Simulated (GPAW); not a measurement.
# A resonance of the P K edge of BP (F-43m) against bond length

The cell was scaled uniformly, with the atoms at fixed fractional places, and the P K spectrum of atom 1 (4 B at 1.97 Å (tetrahedral, site symmetry -43m) at V × 1) was computed each time (GPAW, LDA, full core hole (charged cell), 12-atom cell with 5.6 Å between holes, 5×5×5 k points, dipole transitions, Gaussian full width 0.9 eV up to 4 eV, rising linearly to 3.5 eV at 25 eV). One of the maxima over 12 eV that can be followed through the series is drawn at random; its energy counts from each run's own zero, the lowest empty level, and is refined by a parabola through three grid points.

| volume | nearest distance R (Å) | maximum (eV) |
| --- | --- | --- |
| V × 0.94 | 1.925 | ? |
| V × 0.97 | 1.945 | 16.01 |
| V × 1 | 1.965 | 15.54 |
| V × 1.03 | 1.984 | 15.10 |
| V × 1.06 | 2.004 | 14.67 |

**Question.** A scattering resonance should follow E = a + b/R². Fit this to the given rows and predict the maximum at V × 0.94.

With x = 1/R²: 0.26434, 0.25899, 0.25405 and 0.24900 Å⁻², mean 0.25660; the mean of E is 15.330 eV. Σ(x − x̄)(E − Ē) = 0.01137 and Σ(x − x̄)² = 0.0001299, so b = 87.5 eV Å² and a = 15.330 − 87.5 × 0.25660 = -7.13 eV. The line passes the given rows within 0.01 eV. At R = 1.925 Å, x = 0.26986 and E = 16.49 eV. The run gives 16.51 eV: the extrapolation misses by -0.02 eV, against a total move of 1.84 eV over the series. The offset a shouldn't be read as the rule's energy origin: the zero itself moves with volume. Over so small a range of R any smooth trend fits this form. The holes are only 5.6 Å apart, so the shape is probably not converged with cell size; no larger cell was run here. The mesh is coarse (0.27 Å⁻¹ between points), so small maxima may be mesh ripples.

Wall times in the study that this comes from, which may hold more runs than are used here (GPAW, LDA, BP, cutoff 430 eV), all on 4 MPI ranks of Arm Neoverse V1, shared host:

| run | atoms | k-mesh | spectrum's k-mesh | empty bands | core hole | wall time |
| --- | --- | --- | --- | --- | --- | --- |
| SCF | 2 | 9×9×9 | – | – | – | 3.2 s |
| core-level spectrum | 12 | 3×4×4 | 5×5×5 | 86 | FCH | 74 s |
| core-level spectrum | 12 | 3×4×4 | 5×5×5 | 81 | FCH | 69 s |
| core-level spectrum | 12 | 3×4×4 | 5×5×5 | 84 | FCH | 71 s |
| core-level spectrum | 12 | 3×4×4 | 5×5×5 | 89 | FCH | 76 s |
| core-level spectrum | 12 | 3×4×4 | 5×5×5 | 91 | FCH | 80 s |

[Hosts, paths, dates, database ids (printed as entryN), source tags and the programs' standing remarks are cut or masked in the printed files.]

[Lists of maxima count a maximum above −3 eV only where it reaches 4 % of the highest in the window and stands out from its surroundings by 2 % of it (1.5 % where it reaches 55 %); shoulders and weaker maxima are passed over, and of the rest the first, up to two pre-edge ones and the few strongest are named.]
